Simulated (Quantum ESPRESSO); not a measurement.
# Bands by layer and vacuum level of trilayer T-TiS2, part 4 of 5

Aim: the bands that angle-resolved photoemission would see on trilayer T-TiS2, and the vacuum level.

Quantum ESPRESSO 7.5; DFT, PBEsol, plane waves, ultrasoft GBRV pseudopotentials, scalar-relativistic.

So far. Step 2 (Projected DOS and spectra): The DOS rests on a finite mesh, so a small value at the Fermi level is uncertain. At the Fermi level the DOS is 0.52 states/eV a cell, and on the broadened curves Ti 3d holds 47 % of the total there.

### Step 6. Bands by layer

The bands are solved at chosen points on the fixed potential, and their plane-wave coefficients give each state's share by layer.

File bands.in:

```
&control
  calculation = 'bands'
  prefix = 'pes'
  outdir = './tmp'
  pseudo_dir = './pp'
  verbosity = 'high'
/
&system
  ibrav = 0
  nat = 9
  ntyp = 2
  ecutwfc = 40.0
  ecutrho = 200.0
  occupations = 'smearing'
  nbnd = 46
  smearing = 'fd'
  degauss = 0.00147
/
&electrons
  conv_thr = 5.4e-08
  mixing_beta = 0.3
  electron_maxstep = 120
  mixing_mode = 'local-TF'
  diago_full_acc = .true.
/
ATOMIC_SPECIES
S 32.0600 s_pbesol_v1.4.uspp.F.UPF
Ti 47.8670 ti_pbesol_v1.4.uspp.F.UPF
CELL_PARAMETERS angstrom
 3.412000230 0.000000000 0.000000000
 -1.706000110 2.954877500 0.000000000
 0.000000000 0.000000000 29.237501610
ATOMIC_POSITIONS crystal
S 0.333333330 0.666666670 0.729781550
Ti 0.000000000 0.000000000 0.682134100
S 0.666666670 0.333333330 0.634629790
S 0.333333330 0.666666670 0.547526480
Ti 0.000000000 0.000000000 0.500000000
S 0.666666670 0.333333330 0.452473520
S 0.333333330 0.666666670 0.365370210
Ti 0.000000000 0.000000000 0.317865900
S 0.666666670 0.333333330 0.270218450
K_POINTS crystal
48
 0.33333333 0.33333333 0.00000000 1
 0.31666667 0.31666667 0.00000000 1
 0.30000000 0.30000000 0.00000000 1
 0.28333333 0.28333333 0.00000000 1
 0.26666667 0.26666667 0.00000000 1
 0.25000000 0.25000000 0.00000000 1
 ! [... 40 more points ...]
 0.36666667 0.26666667 0.00000000 1
 0.35000000 0.30000000 0.00000000 1
```

Command:

```bash
$ OMP_NUM_THREADS=1 mpirun -n 4 pw.x -nk 4 -in bands.in > bands.out
```

Log:

```text
[banner, memory and clock lines left out]
Program PWSCF v.7.5 starts

          URL

     Atomic positions and unit cell read from directory:
     ./tmp/pes.save/

     Message from routine setup:
     using ibrav=0 with symmetry is DISCOURAGED, use correct ibrav instead

     G-vector sticks info

     bravais-lattice index     =            0
     lattice parameter (alat)  =       6.4477  a.u.
     unit-cell volume          =    1989.2318 (a.u.)^3
     number of atoms/cell      =            9
     number of atomic types    =            2
     number of electrons       =        72.00
     number of Kohn-Sham states=           46
     kinetic-energy cutoff     =      40.0000  Ry
     charge density cutoff     =     200.0000  Ry
     Exchange-correlation= SLA  PW   PSX  PSC
                           (   1   4  10   8   0   0   0)

     celldm(1)=   6.447746  celldm(2)=   0.000000  celldm(3)=   0.000000
     celldm(4)=   0.000000  celldm(5)=   0.000000  celldm(6)=   0.000000

     crystal axes: (cart. coord. in units of alat)
               a(1) = (   1.000000   0.000000   0.000000 )
               a(2) = (  -0.500000   0.866025   0.000000 )
               a(3) = (   0.000000   0.000000   8.569021 )

     reciprocal axes: (cart. coord. in units 2 pi/alat)
               b(1) = (  1.000000  0.577351 -0.000000 )
               b(2) = (  0.000000  1.154701  0.000000 )
               b(3) = (  0.000000 -0.000000  0.116699 )

     PseudoPot. # 1 for S  read from file:
     ./pp/s_pbesol_v1.4.uspp.F.UPF
     Pseudo is Ultrasoft + core correction, Zval =  6.0
     Generated by new atomic code, or converted to UPF format
     Using radial grid of  907 points,  6 beta functions with:
                l(1) =   0
                l(2) =   0
                l(3) =   1
                l(4) =   1
                l(5) =   2
                l(6) =   2
     Q(r) pseudized with  8 coefficients,  rinner =    1.300   1.300   1.300
                                                       1.300   1.300

     PseudoPot. # 2 for Ti read from file:
     ./pp/ti_pbesol_v1.4.uspp.F.UPF
     Pseudo is Ultrasoft + core correction, Zval = 12.0
     Generated by new atomic code, or converted to UPF format
     Using radial grid of  851 points,  6 beta functions with:
                l(1) =   0
                l(2) =   0
                l(3) =   1
                l(4) =   1
                l(5) =   2
                l(6) =   2
     Q(r) pseudized with  6 coefficients,  rinner =    1.000   1.000   1.000
                                                       1.000   1.000

     atomic species   valence    mass     pseudopotential
     S                 6.00    32.06000     S ( 1.00)
     Ti               12.00    47.86700     Ti( 1.00)

     12 Sym. Ops., with inversion, found

                                    s                        frac. trans.

      isym =  1     identity

 cryst.   s( 1) = (     1          0          0      )
                  (     0          1          0      )
                  (     0          0          1      )

 cart.    s( 1) = (  1.0000000  0.0000000  0.0000000 )
                  (  0.0000000  1.0000000  0.0000000 )
                  (  0.0000000  0.0000000  1.0000000 )

      isym =  2     180 deg rotation - cart. axis [1,0,0]

 cryst.   s( 2) = (     1          0          0      )
                  (    -1         -1          0      )
                  (     0          0         -1      )

 cart.    s( 2) = (  1.0000000 -0.0000000  0.0000000 )
                  (  0.0000000 -1.0000000  0.0000000 )
                  (  0.0000000  0.0000000 -1.0000000 )

      isym =  3     120 deg rotation - cryst. axis [0,0,1]

 cryst.   s( 3) = (     0          1          0      )
                  (    -1         -1          0      )
                  (     0          0          1      )

 cart.    s( 3) = ( -0.5000000 -0.8660258  0.0000000 )
                  (  0.8660250 -0.5000000  0.0000000 )
                  (  0.0000000  0.0000000  1.0000000 )

      isym =  4     120 deg rotation - cryst. axis [0,0,-1]

 cryst.   s( 4) = (    -1         -1          0      )
                  (     1          0          0      )
                  (     0          0          1      )

 cart.    s( 4) = ( -0.5000000  0.8660258  0.0000000 )
                  ( -0.8660250 -0.5000000  0.0000000 )
                  (  0.0000000  0.0000000  1.0000000 )

      isym =  5     180 deg rotation - cryst. axis [0,1,0]

 cryst.   s( 5) = (    -1         -1          0      )
[...]
cart.    s( 5) = ( -0.5000000 -0.8660258  0.0000000 )
[...]
isym =  6     180 deg rotation - cryst. axis [1,1,0]

 cryst.   s( 6) = (     0          1          0      )
[...]
cart.    s( 6) = ( -0.5000000  0.8660258  0.0000000 )
[...]
isym =  7     inversion

 cryst.   s( 7) = (    -1          0          0      )
[...]
cart.    s( 7) = ( -1.0000000 -0.0000000  0.0000000 )
[...]
isym =  8     inv. 180 deg rotation - cart. axis [1,0,0]

 cryst.   s( 8) = (    -1          0          0      )
[...]
cart.    s( 8) = ( -1.0000000  0.0000000  0.0000000 )
[...]
isym =  9     inv. 120 deg rotation - cryst. axis [0,0,1]

 cryst.   s( 9) = (     0         -1          0      )
[...]
cart.    s( 9) = (  0.5000000  0.8660258  0.0000000 )
[...]
isym = 10     inv. 120 deg rotation - cryst. axis [0,0,-1]

 cryst.   s(10) = (     1          1          0      )
[...]
cart.    s(10) = (  0.5000000 -0.8660258  0.0000000 )
[...]
isym = 11     inv. 180 deg rotation - cryst. axis [0,1,0]

 cryst.   s(11) = (     1          1          0      )
                  (     0         -1          0      )
                  (     0          0          1      )

 cart.    s(11) = (  0.5000000  0.8660258  0.0000000 )
                  (  0.8660250 -0.5000000  0.0000000 )
                  (  0.0000000  0.0000000  1.0000000 )

      isym = 12     inv. 180 deg rotation - cryst. axis [1,1,0]

 cryst.   s(12) = (     0         -1          0      )
                  (    -1          0          0      )
                  (     0          0          1      )

 cart.    s(12) = (  0.5000000 -0.8660258  0.0000000 )
                  ( -0.8660250 -0.5000000  0.0000000 )
                  (  0.0000000  0.0000000  1.0000000 )

   Cartesian axes

     site n.     atom                  positions (alat units)
         1        S      tau(   1) = (  -0.0000000   0.5773500   6.2535134  )
[...]
cryst. coord.
[...]
k(   41) = (   0.4666667   0.0666667   0.0000000), wk =   0.0416667
        k(   42) = (   0.4500000   0.1000000   0.0000000), wk =   0.0416667
        k(   43) = (   0.4333333   0.1333333   0.0000000), wk =   0.0416667
        k(   44) = (   0.4166667   0.1666667   0.0000000), wk =   0.0416667
        k(   45) = (   0.4000000   0.2000000   0.0000000), wk =   0.0416667
        k(   46) = (   0.3833333   0.2333333   0.0000000), wk =   0.0416667
        k(   47) = (   0.3666667   0.2666667   0.0000000), wk =   0.0416667
        k(   48) = (   0.3500000   0.3000000   0.0000000), wk =   0.0416667

     Dense  grid:    95235 G-vectors     FFT dimensions: (  30,  30, 250)

     Smooth grid:    67825 G-vectors     FFT dimensions: (  25,  25, 225)

     Dynamical RAM for                 wfc:       5.96 MB

     Dynamical RAM for     wfc (w. buffer):       5.96 MB

     Dynamical RAM for           str. fact:       2.91 MB

     Dynamical RAM for           local pot:       0.00 MB

     Dynamical RAM for          nlocal pot:      21.01 MB

     Dynamical RAM for                qrad:       2.27 MB

     Dynamical RAM for          rho,v,vnew:       9.51 MB

     Dynamical RAM for           G-vectors:       5.97 MB

     Dynamical RAM for          h,s,v(r/c):       0.39 MB

     Dynamical RAM for          <psi|beta>:       0.11 MB

     Dynamical RAM for                 psi:      11.93 MB

     Dynamical RAM for                hpsi:      11.93 MB

     Dynamical RAM for                spsi:      11.93 MB

     Dynamical RAM for      wfcinit/wfcrot:      11.98 MB

     Dynamical RAM for           addusdens:      70.84 MB

     Check: negative core charge=   -0.000002

     The potential is recalculated from file :
     ./tmp/pes.save/charge-density

     negative rho (up, down):  6.621E-03 0.000E+00
     Starting wfcs are   54 randomized atomic wfcs

     Band Structure Calculation
     Davidson diagonalization with overlap

     Computing kpt #:     1  of    12 on this pool

     Computing kpt #:     2  of    12 on this pool

     Computing kpt #:     3  of    12 on this pool

     Computing kpt #:     4  of    12 on this pool

     Computing kpt #:     5  of    12 on this pool

     Computing kpt #:     6  of    12 on this pool

     Computing kpt #:     7  of    12 on this pool

     Computing kpt #:     8  of    12 on this pool

     Computing kpt #:     9  of    12 on this pool

     Computing kpt #:    10  of    12 on this pool

     Computing kpt #:    11  of    12 on this pool

     Computing kpt #:    12  of    12 on this pool
     c_bands:  1 eigenvalues not converged

     ethr =  7.50E-11,  avg # of iterations = 79.3

     End of band structure calculation

          k = 0.3333 0.5774 0.0000 (  8484 PWs)   bands (ev):

   -55.2586 -55.2586 -55.2447 -31.6605 -31.6605 -31.6602 -31.6602 -31.6516
   -31.6515 -31.5905 -31.5905 -31.5774  -9.8896  -9.8896  -9.8846  -9.8846
    -9.7190  -9.7190  -2.5729  -2.5729  -2.4295  -2.3595  -2.3595  -2.1502
    -2.0739  -2.0739  -1.8225  -0.9819  -0.5572  -0.5572  -0.5344  -0.2821
    -0.2821  -0.2063  -0.0606  -0.0606   3.1463   3.1686   3.1811   3.5847
     3.5847   3.7290   3.7290   3.8774   3.8774   5.1889

          k = 0.3167 0.5485 0.0000 (  8472 PWs)   bands (ev):

   -55.2587 -55.2587 -55.2447 -31.6669 -31.6669 -31.6581 -31.6532 -31.6532
   -31.6443 -31.5906 -31.5906 -31.5775  -9.9261  -9.9196  -9.8639  -9.8601
    -9.7243  -9.7243  -2.5993  -2.5989  -2.5062  -2.4095  -2.3025  -2.1530
    -2.0270  -1.9835  -1.7510  -0.9770  -0.6163  -0.5545  -0.5401  -0.3016
    -0.2298  -0.1806  -0.0540  -0.0467   3.1467   3.1631   3.1661   3.5493
     3.6309   3.7032   3.7487   3.8543   3.8912   5.1098

          k = 0.3000 0.5196 0.0000 (  8468 PWs)   bands (ev):

   -55.2588 -55.2588 -55.2449 -31.6719 -31.6719 -31.6632 -31.6458 -31.6458
   -31.6369 -31.5910 -31.5910 -31.5779  -9.9810  -9.9651  -9.8493  -9.8440
    -9.7406  -9.7406  -2.6594  -2.6409  -2.5699  -2.4709  -2.2863  -2.1511
    -1.8931  -1.8104  -1.5933  -0.9584  -0.7061  -0.5919  -0.5600  -0.3318
    -0.1267  -0.1093  -0.0444  -0.0044   3.1313   3.1513   3.1534   3.5171
     3.6602   3.6967   3.7554   3.8213   3.9002   5.0504

          k = 0.2833 0.4907 0.0000 (  8474 PWs)   bands (ev):

   -55.2591 -55.2591 -55.2452 -31.6753 -31.6753 -31.6665 -31.6385 -31.6385
[...]
3.6433   3.7317   3.7499   3.7875   3.9028   5.0075

          k = 0.2667 0.4619 0.0000 (  8456 PWs)   bands (ev):

[...]
3.6378   3.7454   3.7488   3.7713   3.8950   4.9759

          k = 0.2500 0.4330 0.0000 (  8446 PWs)   bands (ev):

[...]
3.6375   3.7586   3.7592   3.7796   3.8749   4.9520

          k = 0.2333 0.4041 0.0000 (  8467 PWs)   bands (ev):

[...]
3.6234   3.7947   3.7973   3.8006   3.8427   4.9356

          k = 0.2167 0.3753 0.0000 (  8481 PWs)   bands (ev):

[...]
3.5928   3.7980   3.8399   3.8442   3.8566   4.9300

          k = 0.2000 0.3464 0.0000 (  8481 PWs)   bands (ev):

[...]
3.5503   3.7442   3.8737   3.9129   3.9183   4.9407

          k = 0.1833 0.3175 0.0000 (  8513 PWs)   bands (ev):

[...]
3.5016   3.6813   3.8826   3.9668   3.9960   4.9720

          k = 0.1667 0.2887 0.0000 (  8521 PWs)   bands (ev):

[...]
3.4516   3.6106   3.8632   3.9891   4.0746   5.0240

          k = 0.1500 0.2598 0.0000 (  8539 PWs)   bands (ev):

[...]
3.4034   3.5335   3.8180   3.9805   4.1299   5.0918

          k = 0.1333 0.2309 0.0000 (  8549 PWs)   bands (ev):

[...]
3.3562   3.4511   3.7531   3.9462   4.1514   5.0657

          k = 0.1167 0.2021 0.0000 (  8567 PWs)   bands (ev):

[...]
3.3033   3.3634   3.6746   3.8954   4.1418   5.0450

          k = 0.1000 0.1732 0.0000 (  8567 PWs)   bands (ev):

[...]
3.2333   3.2685   3.5873   3.8361   4.1081   5.0986

          k = 0.0833 0.1443 0.0000 (  8563 PWs)   bands (ev):

[...]
3.1377   3.1617   3.4938   3.7718   4.0509   5.2189

[...]
k = 0.4667 0.3464 0.0000 (  8442 PWs)   bands (ev):

[...]
3.6012   3.6051   3.9268   3.9453   3.9629   5.4239

          k = 0.4500 0.3753 0.0000 (  8448 PWs)   bands (ev):

[...]
3.6158   3.6249   3.8950   3.9209   3.9464   5.3577

          k = 0.4333 0.4041 0.0000 (  8478 PWs)   bands (ev):

[...]
3.6364   3.6463   3.8520   3.8900   3.9290   5.3133

          k = 0.4167 0.4330 0.0000 (  8472 PWs)   bands (ev):

[...]
3.6582   3.6665   3.8011   3.8558   3.9152   5.2836

          k = 0.4000 0.4619 0.0000 (  8490 PWs)   bands (ev):

[...]
3.6691   3.6942   3.7534   3.8246   3.9073   5.2287

          k = 0.3833 0.4907 0.0000 (  8496 PWs)   bands (ev):

[...]
3.6492   3.7144   3.7385   3.8108   3.9024   5.1429

          k = 0.3667 0.5196 0.0000 (  8464 PWs)   bands (ev):

[...]
-9.7342  -9.7340  -2.7634  -2.6715  -2.6537  -2.4767  -2.2311  -2.0933
    -1.8781  -1.7793  -1.5640  -0.9665  -0.6649  -0.6213  -0.5388  -0.3077
    -0.1860  -0.1436  -0.0725   0.0692   3.0801   3.1236   3.1410   3.5965
     3.6380   3.7104   3.7452   3.8285   3.8970   5.1066

          k = 0.3500 0.5485 0.0000 (  8470 PWs)   bands (ev):

   -55.2587 -55.2587 -55.2447 -31.6673 -31.6673 -31.6585 -31.6528 -31.6528
   -31.6439 -31.5906 -31.5906 -31.5775  -9.9195  -9.9194  -9.8695  -9.8590
    -9.7234  -9.7234  -2.6337  -2.5837  -2.5258  -2.4213  -2.2789  -2.1315
    -2.0385  -1.9760  -1.7459  -0.9781  -0.6063  -0.5664  -0.5336  -0.2869
    -0.2496  -0.1838  -0.0777  -0.0181   3.1446   3.1581   3.1592   3.5699
     3.6171   3.7107   3.7446   3.8560   3.8898   5.1227

     XML data file, pseudopotentials, collected wavefunctions

                                        0.00s GPU  (     918 calls)
```

Run time: 2.4 min. Hardware: 4 MPI ranks of Arm Neoverse V1, shared host.

A(k,E), total over k along the path and E. Zero: Fermi level.

Values in eV⁻¹, 12 rows by 16 columns, each cell a mean:
```
0.6 1.1 1.2 1.2 1.0 0.4 0.2 0.3 0.7 1.4 1.0 0.7 0.6 0.5 0.5 0.6
6.8 6.5 6.1 5.6 4.7 3.2 2.5 2.9 4.6 5.5 5.5 5.7 5.9 6.0 6.1 6.8
2.7 3.0 3.3 3.5 4.4 6.3 7.0 6.7 4.6 3.1 2.0 1.2 1.0 2.6 3.1 2.7
0.2 0.2 0.2 0.5 1.4 3.4 7.6 5.9 2.0 1.5 1.7 2.4 2.6 1.0 0.2 0.2
0.2 0.3 2.0 3.2 4.5 5.5 1.5 3.2 5.5 4.9 3.9 3.0 2.8 1.4 0.4 0.2
4.6 4.4 3.1 3.8 3.7 1.5 1.3 1.3 2.6 1.5 2.8 3.5 3.3 4.7 4.7 4.6
5.1 5.9 6.7 5.3 4.3 5.2 6.1 5.7 4.6 5.7 5.2 5.9 6.6 6.6 6.1 5.1
3.5 3.4 3.5 4.8 3.7 2.3 1.4 1.7 3.2 4.2 3.7 2.4 1.7 1.8 3.2 3.6
6.2 5.5 4.2 2.5 1.9 1.3 1.2 1.2 1.5 2.3 3.6 2.8 2.0 2.2 3.9 6.1
0.3 0.3 0.2 0.2 0.5 1.0 1.1 1.1 0.8 0.2 0.4 2.2 3.0 3.0 1.6 0.3
0.1 0.1 0.1 0.1 0.1 0.1 0.1 0.1 0.1 0.1 0.1 0.1 0.1 0.1 0.1 0.1
0.0 0.0 0.0 0.0 0.0 0.0 0.0 0.0 0.0 0.0 0.0 0.0 0.0 0.0 0.0 0.0
```
Columns: k along the path (Å⁻¹) from 0 to 2.90; rows upwards: E (eV) from -7.7 to 2.87.

[end of part 4 of 5]

[Logs are printed without paths, hosts, clocks, repeated set-up lines and the standing remarks that a program may print on its own settings, such as how far it seeks lower states.]

[Hosts, paths, dates, database ids (printed as entryN), source tags and the programs' standing remarks are cut or masked in the printed files.]

[Maps of the electrostatic potential energy from the unnamed code leave out the sawtooth potential of an applied field or a dipole correction, so their vacuum need not be flat; work functions include it.]
